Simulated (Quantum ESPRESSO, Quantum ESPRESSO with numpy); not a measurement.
## Strain and the band edges of TlCl

Wanted: volume and shear deformation potentials of TlCl, with elastic constants from the same runs. The cell was relaxed beforehand at this level; its volume lies 11.0 % under that of the starting entry.

Calculated with Quantum ESPRESSO 7.5; DFT LDA, scalar-relativistic, plane waves, PseudoDojo norm-conserving pseudopotentials.

Most raw output is cut from this account.

## 1. Starting point

The structure is cubic, space group Fm-3m (No. 225). The conventional cell has a = 6.194 Å, b = 6.194 Å, c = 6.194 Å, α = 90.00°, β = 90.00°, γ = 90.00°. Nearest to Tl lie 6 Cl at 3.10 Å. Nearest to Cl lie 6 Tl at 3.10 Å. Farther neighbours and most contacts between anions are not listed.

## 2. Ground state

The self-consistent density of the unstrained cell, on which its band runs build.

The input, scf.in:

```
 &control
    calculation='scf',
    prefix='x',
    outdir='./tmp',
    pseudo_dir='./pseudo',
    tprnfor=.true.,
    tstress=.true.,
 /
 &system
    ibrav=0,
    nat=2,
    ntyp=2,
    ecutwfc=62.0,
    occupations='fixed',
    nbnd=12,
 /
 &electrons
    conv_thr=1.0d-12,
    mixing_beta=0.7,
    electron_maxstep=100,
 /
ATOMIC_SPECIES
 Tl    204.3800  Tl.upf
 Cl     35.4500  Cl.upf
CELL_PARAMETERS angstrom
     0.000000000    3.096905610    3.096905610
     3.096905610    0.000000000    3.096905610
     3.096905610    3.096905610    0.000000000
ATOMIC_POSITIONS crystal
 Tl     0.000000000   0.000000000   0.000000000
 Cl     0.500000000   0.500000000   0.500000000
K_POINTS automatic
 6 6 6 0 0 0
```

Command:

```
$ OMP_NUM_THREADS=1 mpirun -n 4 pw.x -nk 4 -in scf.in > scf.out
```

Run time: 4.1 s. Hardware: 4 MPI ranks of Arm Neoverse V2, shared host; peak memory 0.08 GiB.

This step gave:

* free energy: -2099.0777 eV
* energy per atom: -1049.5389 eV
* volume per atom: 29.70 Å³
* pressure: -0.016 GPa
* gap on the ground-state mesh: 1.730 eV

At this level the gap is 1.73 eV on the k-mesh of the self-consistent run, which can miss the band edges.

## 3. Curvature at the band edges

The curvature is taken from levels at small steps around each extremum, in 13 directions and at two step lengths.

The input, bands.in:

```
 &control
  verbosity = 'high'
    calculation='bands',
    prefix='x',
    outdir='./tmp',
    pseudo_dir='./pseudo',
 /
 &system
  nbnd = 18
    ibrav=0,
    nat=2,
    ntyp=2,
    ecutwfc=62.0,
    occupations='fixed',
 /
 &electrons
  diago_full_acc = .true.
  diago_thr_init = 1.0d-9
    conv_thr=1.0d-12,
    mixing_beta=0.7,
    electron_maxstep=100,
 /
ATOMIC_SPECIES
 Tl    204.3800  Tl.upf
 Cl     35.4500  Cl.upf
CELL_PARAMETERS angstrom
     0.000000000    3.096905610    3.096905610
     3.096905610    0.000000000    3.096905610
     3.096905610    3.096905610    0.000000000
ATOMIC_POSITIONS crystal
 Tl     0.000000000   0.000000000   0.000000000
 Cl     0.500000000   0.500000000   0.500000000
K_POINTS crystal
 106
   0.000000000  0.000000000 -0.500000000 1
   0.000000000  0.019715513 -0.480284487 1
   0.019715513  0.000000000 -0.480284487 1
   0.019715513  0.019715513 -0.500000000 1
   0.013940973  0.013940973 -0.472118053 1
  -0.013940973  0.013940973 -0.500000000 1
   0.013940973  0.027881947 -0.486059027 1
  -0.013940973  0.000000000 -0.486059027 1
      [... 98 more points cut here ...]
```

Command:

```
$ OMP_NUM_THREADS=1 mpirun -n 4 pw.x -nk 4 -in bands.in > bands.out
```

Elapsed: 18 s, on 4 MPI ranks; peak memory 0.08 GiB; 72 s of CPU time.

This step gave:

- gap: 1.730 eV
- least direct gap at the extrema: 1.730 eV

Principal masses from central differences at 0.008 and 0.03 1/Å; none where several bands meet, where no mass tensor could be fitted or where the gap at the point is too small for a parabola; 0.04 and 0.08 1/Å away from Γ, extrapolated to zero step, since the plane-wave count jumps with k. Band extrema:

```tsv
band	point	k1	k2	k3	valleys in the zone	degeneracy	E - E_VBM (eV)	direct gap there (eV)	m1 (m_e)	m2 (m_e)	m3 (m_e)	DOS mass of one valley (m_e)	conductivity mass (m_e)	non-parabolicity (1/eV)
conduction	L	0	0	-0.5	4	1	1.73	1.73	0.228	0.334	0.334	0.294	0.289	-
valence	L	0	0	-0.5	4	1	0	1.73	0.302	0.372	0.372	0.347	0.345	-
```

The refined gap is 1.730 eV, within a few meV of the value on the ground-state mesh. Spin–orbit coupling is left out, and with these heavy atoms it can move the edges and change the masses.

## 4. Ground state of the strained cell: uniform, +1 %

Uniform scaling of the cell gives the volume potentials and the stiffness against it.

The cell differs from the one that the last finished run ended in (a 4.380 → 4.423 Å, b 4.380 → 4.423 Å, c 4.380 → 4.423 Å).

Edit scf.in of step 2 so:

```diff
@@ -17,3 +17,3 @@
  &electrons
-    conv_thr=1.0d-12,
+    conv_thr=1.0d-10,
     mixing_beta=0.7,
@@ -25,5 +25,5 @@
 CELL_PARAMETERS angstrom
-     0.000000000    3.096905610    3.096905610
-     3.096905610    0.000000000    3.096905610
-     3.096905610    3.096905610    0.000000000
+     0.000000000    3.127874666    3.127874666
+     3.127874666    0.000000000    3.127874666
+     3.127874666    3.127874666    0.000000000
 ATOMIC_POSITIONS crystal
```

Command:

```
$ OMP_NUM_THREADS=1 mpirun -n 4 pw.x -nk 4 -in scf.in > scf.out
```

Run time: 3.9 s. Hardware: 4 MPI ranks; peak memory 0.24 GiB; 15 s of CPU time.

The run ends at a pressure of -0.83 GPa.

## 5. Strained cell: uniform, +1 %

The levels at the band extrema in this cell.

The input, bands.in:

```
 &control
  verbosity = 'high'
    calculation='bands',
    prefix='x',
    outdir='./tmp',
    pseudo_dir='./pseudo',
 /
 &system
  nbnd = 16
    ibrav=0,
    nat=2,
    ntyp=2,
    ecutwfc=62.0,
    occupations='fixed',
 /
 &electrons
  diago_full_acc = .true.
  diago_thr_init = 1.0d-9
    conv_thr=1.0d-10,
    mixing_beta=0.7,
    electron_maxstep=100,
 /
ATOMIC_SPECIES
 Tl    204.3800  Tl.upf
 Cl     35.4500  Cl.upf
CELL_PARAMETERS angstrom
     0.000000000    3.127874666    3.127874666
     3.127874666    0.000000000    3.127874666
     3.127874666    3.127874666    0.000000000
ATOMIC_POSITIONS crystal
 Tl     0.000000000   0.000000000   0.000000000
 Cl     0.500000000   0.500000000   0.500000000
K_POINTS crystal
 8
   0.000000000  0.500000000  0.000000000 1
   0.500000000  0.000000000  0.000000000 1
   0.000000000  0.000000000  0.500000000 1
   0.500000000  0.500000000  0.500000000 1
   0.000000000  0.500000000  0.000000000 1
   0.500000000  0.000000000  0.000000000 1
   0.000000000  0.000000000  0.500000000 1
   0.500000000  0.500000000  0.500000000 1
```

Command:

```
$ OMP_NUM_THREADS=1 mpirun -n 4 pw.x -nk 4 -in bands.in > bands.out
```

Run time: 1.9 s. Hardware: 4 MPI ranks; peak memory 0.24 GiB; 7.2 s of CPU time.

From the highest filled level of the list; bands 1 to 10 are filled. Levels at the listed points:

```tsv
k1	k2	k3	band 8 (eV)	band 9 (eV)	band 10 (eV)	band 11 (eV)	band 12 (eV)	band 13 (eV)
0	0.5	0	-2.041	-2.041	0	1.855	4.406	4.406
0.5	0	0	-2.041	-2.041	0	1.855	4.406	4.406
0	0	0.5	-2.041	-2.041	0	1.855	4.406	4.406
0.5	0.5	0.5	-2.041	-2.041	0	1.855	4.406	4.406
0	0.5	0	-2.041	-2.041	0	1.855	4.406	4.406
0.5	0	0	-2.041	-2.041	0	1.855	4.406	4.406
0	0	0.5	-2.041	-2.041	0	1.855	4.406	4.406
0.5	0.5	0.5	-2.041	-2.041	0	1.855	4.406	4.406
```

## 6. Ground state of the strained cell: uniform, -1 %

The same strain reversed: the difference of the two runs gives the linear term.

The cell differs from the one that the last finished run ended in (a 4.423 → 4.336 Å, b 4.423 → 4.336 Å, c 4.423 → 4.336 Å).

Edit scf.in of step 4 so:

```diff
@@ -25,5 +25,5 @@
 CELL_PARAMETERS angstrom
-     0.000000000    3.127874666    3.127874666
-     3.127874666    0.000000000    3.127874666
-     3.127874666    3.127874666    0.000000000
+     0.000000000    3.065936554    3.065936554
+     3.065936554    0.000000000    3.065936554
+     3.065936554    3.065936554    0.000000000
 ATOMIC_POSITIONS crystal
```

Command:

```
$ OMP_NUM_THREADS=1 mpirun -n 4 pw.x -nk 4 -in scf.in > scf.out
```

Wall time 3.7 s (4 MPI ranks); peak memory 0.24 GiB.

The run ends at a pressure of 0.94 GPa.

## 7. Strained cell: uniform, -1 %

Edit bands.in of step 5 so:

```diff
@@ -26,5 +26,5 @@
 CELL_PARAMETERS angstrom
-     0.000000000    3.127874666    3.127874666
-     3.127874666    0.000000000    3.127874666
-     3.127874666    3.127874666    0.000000000
+     0.000000000    3.065936554    3.065936554
+     3.065936554    0.000000000    3.065936554
+     3.065936554    3.065936554    0.000000000
 ATOMIC_POSITIONS crystal
```

Command:

```
$ OMP_NUM_THREADS=1 mpirun -n 4 pw.x -nk 4 -in bands.in > bands.out
```

It took 1.9 s on 4 MPI ranks; peak memory 0.24 GiB; 7.2 s of CPU time.

From the highest filled level of the list; bands 1 to 10 are filled. Levels at the listed points:

```tsv
k1	k2	k3	band 8 (eV)	band 9 (eV)	band 10 (eV)	band 11 (eV)	band 12 (eV)	band 13 (eV)
0	0.5	0	-2.36	-2.36	0	1.595	4.23	4.23
0.5	0	0	-2.36	-2.36	0	1.595	4.23	4.23
0	0	0.5	-2.36	-2.36	0	1.595	4.23	4.23
0.5	0.5	0.5	-2.36	-2.36	0	1.595	4.23	4.23
0	0.5	0	-2.36	-2.36	0	1.595	4.23	4.23
0.5	0	0	-2.36	-2.36	0	1.595	4.23	4.23
0	0	0.5	-2.36	-2.36	0	1.595	4.23	4.23
0.5	0.5	0.5	-2.36	-2.36	0	1.595	4.23	4.23
```

## 8. Ground state of the strained cell: along z, +1 %

A stretch along z lowers the symmetry: it can split degenerate edges and shift valleys on the z axis against those on x and y.

The cell differs from the one that the last finished run ended in (a 4.336 → 4.402 Å, b 4.336 → 4.402 Å, c 4.336 → 4.380 Å, γ 60.0 → 59.7°).

Edit scf.in of step 6 so:

```diff
@@ -25,5 +25,5 @@
 CELL_PARAMETERS angstrom
-     0.000000000    3.065936554    3.065936554
-     3.065936554    0.000000000    3.065936554
-     3.065936554    3.065936554    0.000000000
+     0.000000000    3.096905610    3.127874666
+     3.096905610    0.000000000    3.127874666
+     3.096905610    3.096905610    0.000000000
 ATOMIC_POSITIONS crystal
```

Command:

```
$ OMP_NUM_THREADS=1 mpirun -n 4 pw.x -nk 4 -in scf.in > scf.out
```

The job ended after 6.7 s (4 MPI ranks; peak memory 0.24 GiB).

The run ends at a pressure of -0.29 GPa.

## 9. Strained cell: along z, +1 %

Edit bands.in of step 7 so:

```diff
@@ -26,5 +26,5 @@
 CELL_PARAMETERS angstrom
-     0.000000000    3.065936554    3.065936554
-     3.065936554    0.000000000    3.065936554
-     3.065936554    3.065936554    0.000000000
+     0.000000000    3.096905610    3.127874666
+     3.096905610    0.000000000    3.127874666
+     3.096905610    3.096905610    0.000000000
 ATOMIC_POSITIONS crystal
```

Command:

```
$ OMP_NUM_THREADS=1 mpirun -n 4 pw.x -nk 4 -in bands.in > bands.out
```

It took 2.2 s on 4 MPI ranks; peak memory 0.24 GiB; 8.6 s of CPU time.

From the highest filled level of the list; bands 1 to 10 are filled. Levels at the listed points:

```tsv
k1	k2	k3	band 8 (eV)	band 9 (eV)	band 10 (eV)	band 11 (eV)	band 12 (eV)	band 13 (eV)
0	0.5	0	-2.153	-2.139	0	1.771	4.32	4.38
0.5	0	0	-2.153	-2.139	0	1.771	4.32	4.38
0	0	0.5	-2.153	-2.139	0	1.771	4.32	4.38
0.5	0.5	0.5	-2.153	-2.139	0	1.771	4.32	4.38
0	0.5	0	-2.153	-2.139	0	1.771	4.32	4.38
0.5	0	0	-2.153	-2.139	0	1.771	4.32	4.38
0	0	0.5	-2.153	-2.139	0	1.771	4.32	4.38
0.5	0.5	0.5	-2.153	-2.139	0	1.771	4.32	4.38
```

## 10. Ground state of the strained cell: along z, -1 %

The opposite sign, so that central differences cancel the even orders.

The cell differs from the one that the last finished run ended in (a 4.402 → 4.358 Å, b 4.402 → 4.358 Å, α 60.2 → 59.8°, β 60.2 → 59.8°, γ 59.7 → 60.3°).

Edit scf.in of step 8 so:

```diff
@@ -25,4 +25,4 @@
 CELL_PARAMETERS angstrom
-     0.000000000    3.096905610    3.127874666
-     3.096905610    0.000000000    3.127874666
+     0.000000000    3.096905610    3.065936554
+     3.096905610    0.000000000    3.065936554
      3.096905610    3.096905610    0.000000000
```

Command:

```
$ OMP_NUM_THREADS=1 mpirun -n 4 pw.x -nk 4 -in scf.in > scf.out
```

Elapsed: 6.4 s, on 4 MPI ranks; peak memory 0.24 GiB; 25 s of CPU time.

The run ends at a pressure of 0.30 GPa.

## 11. Strained cell: along z, -1 %

Edit bands.in of step 9 so:

```diff
@@ -26,4 +26,4 @@
 CELL_PARAMETERS angstrom
-     0.000000000    3.096905610    3.127874666
-     3.096905610    0.000000000    3.127874666
+     0.000000000    3.096905610    3.065936554
+     3.096905610    0.000000000    3.065936554
      3.096905610    3.096905610    0.000000000
```

Command:

```
$ OMP_NUM_THREADS=1 mpirun -n 4 pw.x -nk 4 -in bands.in > bands.out
```

It took 2.3 s on 4 MPI ranks; peak memory 0.24 GiB.

From the highest filled level of the list; bands 1 to 10 are filled. Levels at the listed points:

```tsv
k1	k2	k3	band 8 (eV)	band 9 (eV)	band 10 (eV)	band 11 (eV)	band 12 (eV)	band 13 (eV)
0	0.5	0	-2.26	-2.245	0	1.684	4.26	4.323
0.5	0	0	-2.26	-2.245	0	1.684	4.26	4.323
0	0	0.5	-2.26	-2.245	0	1.684	4.26	4.323
0.5	0.5	0.5	-2.26	-2.245	0	1.684	4.26	4.323
0	0.5	0	-2.26	-2.245	0	1.684	4.26	4.323
0.5	0	0	-2.26	-2.245	0	1.684	4.26	4.323
0	0	0.5	-2.26	-2.245	0	1.684	4.26	4.323
0.5	0.5	0.5	-2.26	-2.245	0	1.684	4.26	4.323
```

## 12. Ground state of the strained cell: shear along [111], +1 %

A shear along [111] gives the trigonal potential and C44.

The cell differs from the one that the last finished run ended in (a 4.358 → 4.424 Å, b 4.358 → 4.424 Å, c 4.380 → 4.424 Å, α 59.8 → 58.7°, β 59.8 → 58.7°, γ 60.3 → 58.7°).

Edit scf.in of step 10 so:

```diff
@@ -25,5 +25,5 @@
 CELL_PARAMETERS angstrom
-     0.000000000    3.096905610    3.065936554
-     3.096905610    0.000000000    3.065936554
-     3.096905610    3.096905610    0.000000000
+     0.061938112    3.127874666    3.127874666
+     3.127874666    0.061938112    3.127874666
+     3.127874666    3.127874666    0.061938112
 ATOMIC_POSITIONS crystal
```

Command:

```
$ OMP_NUM_THREADS=1 mpirun -n 4 pw.x -nk 4 -in scf.in > scf.out
```

It took 6.4 s on 4 MPI ranks; peak memory 0.24 GiB; 25 s of CPU time.

The run ends at a pressure of -0.03 GPa.

## 13. Strained cell: shear along [111], +1 %

Edit bands.in of step 11 so:

```diff
@@ -26,5 +26,5 @@
 CELL_PARAMETERS angstrom
-     0.000000000    3.096905610    3.065936554
-     3.096905610    0.000000000    3.065936554
-     3.096905610    3.096905610    0.000000000
+     0.061938112    3.127874666    3.127874666
+     3.127874666    0.061938112    3.127874666
+     3.127874666    3.127874666    0.061938112
 ATOMIC_POSITIONS crystal
```

Command:

```
$ OMP_NUM_THREADS=1 mpirun -n 4 pw.x -nk 4 -in bands.in > bands.out
```

It took 2 s on 4 MPI ranks; peak memory 0.24 GiB.

From the highest filled level of the list; bands 1 to 10 are filled. Levels at the listed points:

```tsv
k1	k2	k3	band 8 (eV)	band 9 (eV)	band 10 (eV)	band 11 (eV)	band 12 (eV)	band 13 (eV)
0	0.5	0	-2.264	-2.228	-0.0562	1.657	4.176	4.296
0.5	0	0	-2.264	-2.228	-0.0562	1.657	4.176	4.296
0	0	0.5	-2.264	-2.228	-0.0562	1.657	4.176	4.296
0.5	0.5	0.5	-2.201	-2.201	0	1.77	4.446	4.446
0	0.5	0	-2.264	-2.228	-0.0562	1.657	4.176	4.296
0.5	0	0	-2.264	-2.228	-0.0562	1.657	4.176	4.296
0	0	0.5	-2.264	-2.228	-0.0562	1.657	4.176	4.296
0.5	0.5	0.5	-2.201	-2.201	0	1.77	4.446	4.446
```

## 14. Ground state of the strained cell: shear along [111], -1 %

The cell differs from the one that the last finished run ended in (a 4.424 → 4.336 Å, b 4.424 → 4.336 Å, c 4.424 → 4.336 Å, α 58.7 → 61.3°, β 58.7 → 61.3°, γ 58.7 → 61.3°).

Edit scf.in of step 12 so:

```diff
@@ -25,5 +25,5 @@
 CELL_PARAMETERS angstrom
-     0.061938112    3.127874666    3.127874666
-     3.127874666    0.061938112    3.127874666
-     3.127874666    3.127874666    0.061938112
+    -0.061938112    3.065936554    3.065936554
+     3.065936554   -0.061938112    3.065936554
+     3.065936554    3.065936554   -0.061938112
 ATOMIC_POSITIONS crystal
```

Command:

```
$ OMP_NUM_THREADS=1 mpirun -n 4 pw.x -nk 4 -in scf.in > scf.out
```

Run time: 6.4 s. Hardware: 4 MPI ranks; peak memory 0.24 GiB; 25 s of CPU time.

The run ends at a pressure of -0.03 GPa.

## 15. Strained cell: shear along [111], -1 %

Edit bands.in of step 13 so:

```diff
@@ -26,5 +26,5 @@
 CELL_PARAMETERS angstrom
-     0.061938112    3.127874666    3.127874666
-     3.127874666    0.061938112    3.127874666
-     3.127874666    3.127874666    0.061938112
+    -0.061938112    3.065936554    3.065936554
+     3.065936554   -0.061938112    3.065936554
+     3.065936554    3.065936554   -0.061938112
 ATOMIC_POSITIONS crystal
```

Command:

```
$ OMP_NUM_THREADS=1 mpirun -n 4 pw.x -nk 4 -in bands.in > bands.out
```

Elapsed: 1.8 s, on 4 MPI ranks; peak memory 0.24 GiB; 7 s of CPU time.

From the highest filled level of the list; bands 1 to 10 are filled. Levels at the listed points:

```tsv
k1	k2	k3	band 8 (eV)	band 9 (eV)	band 10 (eV)	band 11 (eV)	band 12 (eV)	band 13 (eV)
0	0.5	0	-2.213	-2.179	0	1.738	4.305	4.437
0.5	0	0	-2.213	-2.179	0	1.738	4.305	4.437
0	0	0.5	-2.213	-2.179	0	1.738	4.305	4.437
0.5	0.5	0.5	-2.241	-2.241	-0.0585	1.641	4.152	4.152
0	0.5	0	-2.213	-2.179	0	1.738	4.305	4.437
0.5	0	0	-2.213	-2.179	0	1.738	4.305	4.437
0	0	0.5	-2.213	-2.179	0	1.738	4.305	4.437
0.5	0.5	0.5	-2.241	-2.241	-0.0585	1.641	4.152	4.152
```

## 16. Deformation potentials

Levels of different cells share no zero. Differences between bands need none; single edges are taken against the potential at the nuclei.

This step: DFT LDA, scalar-relativistic, plane waves, PseudoDojo norm-conserving pseudopotentials (Quantum ESPRESSO with numpy post-processing).

Numbers from this step:

```yaml
bulk_modulus: 29.6 GPa
conduction_volume_potential: -0.037 eV, from the electrostatic potential at the nuclei
valence_volume_potential: -4.366 eV, from the electrostatic potential at the nuclei
c11: 66.8 GPa
c12: 10.8 GPa
c44: 2.8 GPa
u_of_the_l_valleys: 3.938 eV, Herring-Vogt Xi_u of that conduction valley
effective_acoustic_potentials: 2.98 eV, electrons, as the scattering model takes them: the volume part, with a shear part where a uniaxial potential or b and d were obtained; below cubic symmetry the r.m.s. over the strain directions that were run, each counted once
volume_deformation_potential_of_the_gap: 4.329 eV, dE_gap/dlnV
pressure_coefficient_of_the_gap: -146.4 meV/GPa
```

Central differences at +-0.01; hydro per unit volume strain; trig: xy = yz = xz; mean over a degenerate set; potential at the nuclei: smooth potential under a Gaussian of 0.2 Å, mean over atoms; neither reference gives absolute potentials. Deformation, by row:

```tsv
strain	band	point	kx (Å⁻¹)	ky (Å⁻¹)	kz (Å⁻¹)	dE/d(strain), from the electrostatic potential at the nuclei (eV)	the same from the deepest semicore band (eV)	lowest branch less the mean (eV)	highest branch less the mean (eV)
hydro	conduction	L	0.507	-0.507	0.507	-0.037	-	-	-
hydro	valence	L	0.507	-0.507	0.507	-4.366	-	-	-
zz	conduction	L	0.507	-0.507	0.507	-0.034	-	-	-
zz	valence	L	0.507	-0.507	0.507	-4.369	-	-	-
trig	conduction	L	0.507	-0.507	0.507	-2.636	-	-	-
trig	conduction	L	-0.507	-0.507	-0.507	7.865	-	-	-
trig	valence	L	0.507	-0.507	0.507	-1.436	-	-	-
trig	valence	L	-0.507	-0.507	-0.507	4.303	-	-	-
```

One per cent more volume, by uniform scaling, moves the gap of 1.73 eV by +43 meV.

## 17. Outcome

- bulk modulus: 29.6 GPa
- conduction volume potential: -0.037 eV, from the electrostatic potential at the nuclei
- valence volume potential: -4.366 eV, from the electrostatic potential at the nuclei
- C11: 66.8 GPa
- C12: 10.8 GPa
- C44: 2.8 GPa
- Ξu of the L valleys: 3.938 eV, Herring-Vogt Xi_u of that conduction valley
- effective acoustic potentials: 2.98 eV, electrons, as the scattering model takes them: the volume part, with a shear part where a uniaxial potential or b and d were obtained; below cubic symmetry the r.m.s. over the strain directions that were run, each counted once
- volume deformation potential of the gap: 4.329 eV, dE_gap/dlnV
- pressure coefficient of the gap: -146.4 meV/GPa

In words: The gap changes by 4.33 eV per unit of uniform volume strain, and by -146 meV per GPa of hydrostatic pressure. Uniform shrinking of the cell narrows the gap. A shear along [111] splits the equivalent conduction valleys, which repopulates them and changes the conductivity mass. Differences between bands need no reference. Shifts of a single edge depend on the reference, and the one used here is not absolute. Spin–orbit coupling is left out, which can shift and split bands of the heavier elements.

[Launcher and loader lines and one remark on files are left out of these logs.]

[Logs are printed without paths, hosts, clocks, repeated set-up lines and the standing remarks that a program may print on its own settings, such as how far it seeks lower states.]

[Hosts, paths, dates, database ids (printed as entryN), source tags and the programs' standing remarks are cut or masked in the printed files.]
